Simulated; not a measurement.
# Charge state −1 of Ca_B in BP (F-43m), part 2 of 2

One charge state (−1) of a substitutional impurity in BP (F-43m), run in a cell of 54 host atoms with 1 B taken out and 1 Ca put in.

Plane-wave PAW DFT, r2SCAN; relaxation and single points of a defect supercell at fixed charge in a uniform background.

So far: Starting point; Relaxing the atoms, r2SCAN.

### Step 2. Relaxing the atoms, r2SCAN (continued)

Level of this step: plane-wave PAW DFT, r2SCAN; relaxation of all atoms of a defect supercell at fixed charge in a uniform background; PAW set soft_1.

Step by step:

```
step  energy less that of the first step (eV)  largest force component (eV/Å)
   1                                   0.0000                          8.9215
   2                                  -7.1607                          5.3513
   3                                 -10.4697                          2.0115
   4                                 -11.5040                          0.6894
   5                                 -11.7346                          0.6728
   6                                 -12.0047                          0.6177
   7                                 -12.1490                          0.2521
   8                                 -12.1650                          0.2571
   9                                 -12.1712                          0.1217
  10                                 -12.1729                          0.0398
  11                                 -12.1730                          0.0210
  12                                 -12.1731                          0.0043
```

The atoms that moved most (Å, from the sites as typed, ahead of the random displacement, the mean shift of all atoms taken out):

```
atom      dx      dy      dz  length
 P40  -0.502   0.359   0.489   0.787
 P24   0.488   0.358  -0.501   0.785
Ca47   0.113   0.755   0.114   0.772
 P28   0.066  -0.129   0.066   0.159
 B25   0.036  -0.120  -0.035   0.130
  B9  -0.034  -0.120   0.036   0.130
 B11  -0.016   0.026   0.068   0.074
 B43   0.067   0.026  -0.016   0.074
```

The largest force component ends at 0.0043 eV/Å, within the tolerance of 0.02 eV/Å. The energy fell by 12.17 eV, counted from the randomly displaced start.

Neighbours of Ca47 at the end:

```
atom  distance (Å)
 P40         2.425
 P24         2.425
 P28         2.536
 P22         2.614
 B11         2.706
 B43         2.707
  B5         2.865
 B37         2.866
```

### Step 3. Single point

This run also reports how far each state near the gap is spread, and the spin density at the nuclei.

qm1_M2.point/input.yaml

```yaml
crystal:
  checkpoint: "../qm1_M2.relax.run"
  host: checkpoint
total_charge: -1
basis:
  ecutwfc: 500
  xc_grid: 2
hamiltonian:
  xc: r2scan
  pseudopotentials: { kind: paw, paw: { folder: soft_1 } }
kpoints:
  mp_grid: { grid: [2, 2, 2], shift: [0.5, 0.5, 0.5] }
magnetization:
  spin_polarized: true
  initial_magnetization: 2
  spin_locking: { lock_magnetization: hard }
scf:
  occupations: { method: fixed }
  max_iter: 100
output:
  forces: true
  eigenvalues: true
  charged_corrections:
    epsilon: 9.31
    static_epsilon: 9.42
    defect_position: [0.666667, 0.333333, 0.666667]
  eigenstates: { localisation: true }
  populations: true
  efg: {}
checkpoint:
  read: "../qm1_M2.relax.run"
  write: "../qm1_M2.point.run"
  compress: false
  write_wavefunctions: false
  write_every: 100000
```

Launch:

```bash
> dft run input.yaml --threads 4 --pin off --max-ram 7536MiB --backend cpu --events-out ev --progress --plain --runs-dir out
```

Numbers of over 12 decimals in the logs are rounded to 6 here.

Output:

```text
[...]
crystal.checkpoint: the structure is that of <dir>, a `relax` run, at its step 12: its result, under r2scan at a charge of -1 e; 54 atoms read, 0 with a starting moment; crystal.structure_sha256 for this input is
[...]
Crystal: 54 atoms, lattice volume = 630.129 Å³
Basis set: ecut = 500 eV, 16049 PW (Γ), exchange–correlation on 144×144×144 points (8 copies of the dense FFT grid, shifted against one another)
Bands: 167, of which v1, the nominal top of the filled ones, is band 112 counted from 1 (111 counted from 0)
Symmetry: 1 space group operations
[...]
k-points: 4 of 8 (time reversal used)
[...]
Stability of the state it starts from, as read at its close in the collinear treatment: not read, because the mixer in use, unlike msr1, does not test its closes by its own steps (another_mixer); its run was given moments
Starting moments: Σ|m| = 2 μB on 54 of 54 sites; this step starts from the density that it was given
[...]
SCF iter   1: F=—  HF=-26398.026506 eV  |F-HF|=—  |Δ(HF+E_count)|=         —  Δρ=6.95e-7 (↑6.84e-7 ↓6.95e-7)  dr2=9.39e-9  dr2_τ=2.92e-11  dr2_m=8.25e-12  M=2.000 μB ∫|m|=2.040 μB  β_m=1.20  ethr=1.33e-11  ⟨swp⟩=3.0  Hψ=3148  notcnv=0
[...]
SCF iter   2: F=-26398.026506 eV  HF=-26398.026506 eV  |F-HF|=1.79e-9  |Δ(HF+E_count)|=   1.39e-9  Δρ=5.28e-7 (↑5.23e-7 ↓5.28e-7)  dr2=5.36e-9  dr2_τ=1.64e-11  dr2_m=1.24e-12  M=2.000 μB ∫|m|=2.040 μB  ethr=4.19e-12  ⟨swp⟩=2.0  Hψ=2205  notcnv=0
SCF 1 converged in 2 iterations: F = -26398.026506 eV  dr2 = 5.36e-9
[...]
this state was not tested for a lower state beside it, because the mixer in use, unlike msr1, does not test its closes by its own steps (another_mixer; see scf.mixing.algorithm and scf.lower_state_search)
SCF converged after 2 iterations
Magnetization: 2.0000 μB (113.0000 up, 111.0000 down)
Absolute magnetization: 2.0411 μB (∫|ρ↑−ρ↓|, with the PAW one-centre terms)
[...]
Per-site moments (μB) at R_I (Å): [(0.00368042, 0.804522), (0.024574, 0.815873), (0.00699187, 0.809207), [... 51 left out ...]
Free energy (F): -26398.026506 eV
[...]
Internal energy: -26398.026506 eV  (E = F + TS)
E sigma→0 (E₀):  -26398.026506 eV
Fermi energy:    10.765460 (↑ 11.367492, ↓ 9.875788) eV
[...]
--- Forces (eV/Å), atoms counted from 1 ---
  atom   1  B     -0.00019123    -0.00011062    -0.00018607
  atom   2  P     -0.00003341     0.00441219    -0.00017389
  [... 19 atoms left out ...]
  atom  22  P      0.00078736     0.00137138     0.00188620
  [... 1 atom left out ...]
  atom  24  P      0.00123146     0.00168382    -0.00170201
  [... 3 atoms left out ...]
  atom  28  P     -0.00126812    -0.00109905    -0.00065641
  atom  29  B      0.00026898     0.00039026     0.00026152
  [... 10 atoms left out ...]
  atom  40  P     -0.00165788     0.00026965     0.00031535
  atom  41  B      0.00015652    -0.00041316     0.00008681
  [... 3 atoms left out ...]
  atom  45  B      0.00037532     0.00042221     0.00019467
  [... 1 atom left out ...]
  atom  47  Ca     0.00012842    -0.00315317     0.00069724
  [... 3 atoms left out ...]
  atom  51  B     -0.00060071     0.00072676    -0.00057332
  [... 1 atom left out ...]
  atom  53  B     -0.00045777     0.00021014    -0.00047743
  [... 1 atom left out ...]
  max |Σ_I F_I| component: 5.59e-3 eV/Å
--- PAW observables at the nuclei: V_zz in 10²¹ V/m², potentials from the cell's mean, atoms counted from 1 ---
  [... 42 lines on atoms farther from the defect left out ...]
  atom  22  P  V_zz =    -8.823131   η = 0.0158   by run symmetry: allowed
            electrostatic potential = -1496.904190 V   contact ρ = 16084.895277 e/Å³   contact ρ_s (e/Å³): all electrons +0.033297, valence +0.033716
  [... 2 lines on atoms farther from the defect left out ...]
  atom  24  P  V_zz =    -6.156988   η = 0.3368   by run symmetry: allowed
[...]
atom  28  P  V_zz =    -8.932070   η = 0.1340   by run symmetry: allowed
[...]
atom  29  B  V_zz =    +0.226885   η = 0.9781   by run symmetry: allowed
[...]
atom  40  P  V_zz =    -6.160974   η = 0.3342   by run symmetry: allowed
[...]
atom  41  B  V_zz =    -0.286284   η = 0.8551   by run symmetry: allowed
[...]
atom  45  B  V_zz =    +0.226527   η = 0.9782   by run symmetry: allowed
[...]
atom  47  Ca V_zz =    +1.679071   η = 0.4490   by run symmetry: allowed
[...]
atom  51  B  V_zz =    -0.197049   η = 0.9006   by run symmetry: allowed
[...]
atom  53  B  V_zz =    +0.256138   η = 0.8340   by run symmetry: allowed
[...]
--- Charged-cell corrections in eV (Makov–Payne, q = -1.000 e, ε = 9.310 of the electrons, 9.420 with the ions) ---
[...]
E_corr1          = +0.260537  (monopole, q²α_M/2εL)
  F Makov-Payne    = n/a  (the rows are of the electrons' constant alone; dft place-levels tells what screens the charge)
[...]
--- Band table (eV; the first three rows and the last of 8) ---
[...]
[... further k-points left out ...]
--- Löwdin populations: 54 sites ---
  site symbol       q [e]    m [muB]
     0      B      3.6595     0.0129
     1      P      4.2652     0.0072
  [... 19 atoms left out ...]
    21      P      4.8395     0.0098
  [... 1 atom left out ...]
    23      P      4.6728     0.2518
  [... 3 atoms left out ...]
    27      P      4.8243     0.0477
    28      B      3.6701     0.0401
  [... 10 atoms left out ...]
    39      P      4.6725     0.2514
    40      B      3.6668     0.0193
  [... 3 atoms left out ...]
    44      B      3.6701     0.0401
  [... 1 atom left out ...]
    46     Ca      8.2563     0.0083
  [... 3 atoms left out ...]
    50      B      3.6737     0.0373
  [... 1 atom left out ...]
    52      B      3.6789     0.0168
  [... 1 atom left out ...]
  spilling = 0.010749 (of n_electrons = 224.000000)
```

Elapsed: 60 s, on 4 threads of Arm Neoverse V1, shared host; peak memory 3 GiB.

From eigenstates.tsv, first k-point; energies on the run's zero. The participation number counts the atoms that a state is spread over, of 54; bands count from 0.

```
spin  band  energy (eV)  occupation  participation  largest share on  share
down   105        8.183        1.00           43.0               P48   0.04
down   106        8.224        1.00           44.5                B9   0.04
down   107        8.786        1.00           41.7               P28   0.04
down   108        8.955        1.00           44.7               B33   0.03
down   109        9.268        1.00           12.8               P22   0.23
down   110        9.790        1.00           17.3               P28   0.18
down   111       10.163        0.00           18.9               P24   0.12
down   112       11.344        0.00           44.9               P40   0.04
down   113       11.352        0.00           50.1               P12   0.03
down   114       11.387        0.00           50.3               P18   0.03
down   115       11.670        0.00           43.7               P42   0.03
  up   107        8.702        1.00           40.5               P28   0.06
  up   108        8.880        1.00           43.9               P40   0.03
  up   109        9.155        1.00           13.6               P22   0.23
  up   110        9.654        1.00           16.5               P28   0.19
  up   111        9.719        1.00           20.0               P24   0.11
  up   112       11.235        1.00           44.2               P40   0.04
  up   113       11.284        0.00           47.9               P54   0.03
  up   114       11.314        0.00           49.6               P18   0.03
  up   115       11.609        0.00           43.8               P42   0.04
  up   116       11.638        0.00           42.7               P34   0.04
  up   117       11.677        0.00           45.2               P48   0.05
```

Under r2SCAN at the first k-point of a 2×2×2 shifted mesh, the highest filled state is spin up, spread over 44 of 54 atoms, and the lowest empty one, 1.07 eV below it, is spin down, spread over 19 of 54 atoms.

Löwdin populations of the atoms near the centre, and their excess over far atoms of the same element, which can also hold differences between inequivalent host sites (the log counts sites from 0):

```
atom  distance from the centre (Å)  electrons  excess
Ca47                          0.76      8.256       -
 P22                          2.00      4.840   0.552
 P28                          2.12      4.824   0.537
 P40                          2.74      4.672   0.385
 P24                          2.74      4.673   0.385
 B45                          3.20      3.670   0.016
 B29                          3.20      3.670   0.016
 B53                          3.21      3.679   0.025
```

The largest moments in the atoms' spheres: P24 0.08, P40 0.08, B9 0.05, B25 0.05, Ca47 0.04, P2 0.02 μB.

Isotropic hyperfine couplings from the contact spin densities (Fermi contact term with core polarisation, no dipolar part), the largest:

```
atom  isotope  distance from the centre (Å)  contact spin density (e/Å³)  A (MHz)
 P40      31P                          2.74                         1.51    202.2
 P24      31P                          2.74                         1.50    201.5
 P20      31P                          4.90                        0.774    103.9
  P4      31P                          4.90                        0.773    103.8
 P16      31P                          4.92                        0.526     70.6
 P32      31P                          4.92                        0.526     70.6
 P42      31P                          3.72                        0.378     50.8
 P34      31P                          4.94                        0.331     44.4
 P12      31P                          3.79                        0.329     44.1
 P44      31P                          3.78                        0.329     44.1
```

From the caveats of place-levels on the r2SCAN run of this state at a 2×2×2 shifted mesh, each cut to its opening words:

- charge −1 (2 μB): it parts from the run at its places by a charge that spreads by about 2.8 Å along one vector (1.4 Å or more is wide), by its potential at epsilon 9.31, taken [...]
- charge −1 (2 μB): the far atoms show a dipole or second moment of the defect's charge, for which the correction takes or leaves out 0.236 eV: further moments aren't read, and [...]
- charge −1 (2 μB): its moments are held at its close (magnetization.spin_locking), by a field of 0.564 eV a Bohr magneton, and its energy and levels are of the state that this [...]
- charge −1 (2 μB): filled levels lie above empty ones at the fixed electron count
- charge −1 (2 μB): flagged: stability check not made

### Step 4. Results

```json
{
  "charge": "−1",
  "total moment": "2.00 μB, locked in the input",
  "energy over the lowest state of this charge, uncorrected": "1.19 eV",
  "energy gained in the first finished relaxation of this state as set up": "12.17 eV, from the randomly displaced start",
  "largest displacement from the ideal sites": "0.79 Å",
  "neighbours of Ca47": "P 2.42, P 2.42, P 2.54, P 2.61, B 2.71, B 2.71 Å",
  "move of Ca47 off its site": "0.77 Å",
  "highest filled state at the first k-point": "spin up, spread over 44 of 54 atoms",
  "lowest empty state at the first k-point": "1.07 eV below it, spin down, spread over 19 of 54 atoms"
}
```

At charge −1 the cell relaxes by 12.17 eV from its start (a figure that depends in part on that start) in its first finished relaxation; after the last one (r2SCAN) atoms stand up to 0.79 Å from the ideal sites; at the first k-point the highest filled state is spread over 44 of 54 atoms and the lowest empty one lies 1.07 eV below it. place-levels (r2SCAN) holds charge −1 at 0 μB (lowest) and 2 μB (1.18 eV over the lowest), and puts (0/−1) at 0.92 eV above the valence top, with a gap of 1.41 eV. Another run of this charge, with another spin or start, lies 1.19 eV lower under r2SCAN at a 2×2×2 shifted mesh, so this is not the ground state. The energy fell by 12.173 eV from the randomly displaced start; against the sites as typed, P40 ends farthest off, by 0.79 Å, once the mean shift is taken out. Ca47 ends 0.76 Å from where it was put, so the defect's name tells the start alone. Under r2SCAN the spin or a carrier reads as spread out; as far as it is, those hyperfine couplings shrink as the cell grows and aren't those of a centre alone. Keep in mind: r2SCAN makes the gap too small and tends to spread out bound carriers.

[Logs are printed without paths, hosts, clocks, repeated set-up lines and the standing remarks that a program may print on its own settings, such as how far it seeks lower states.]

[Hosts, paths, dates, database ids (printed as entryN), source tags and the programs' standing remarks are cut or masked in the printed files.]

[A defect's name tells the site on which it was built; relaxed atoms can leave that site.]

[For some hosts the program warned that the k-mesh of the response run may be too coarse for force constants and the static dielectric constant; such warnings are not shown here.]
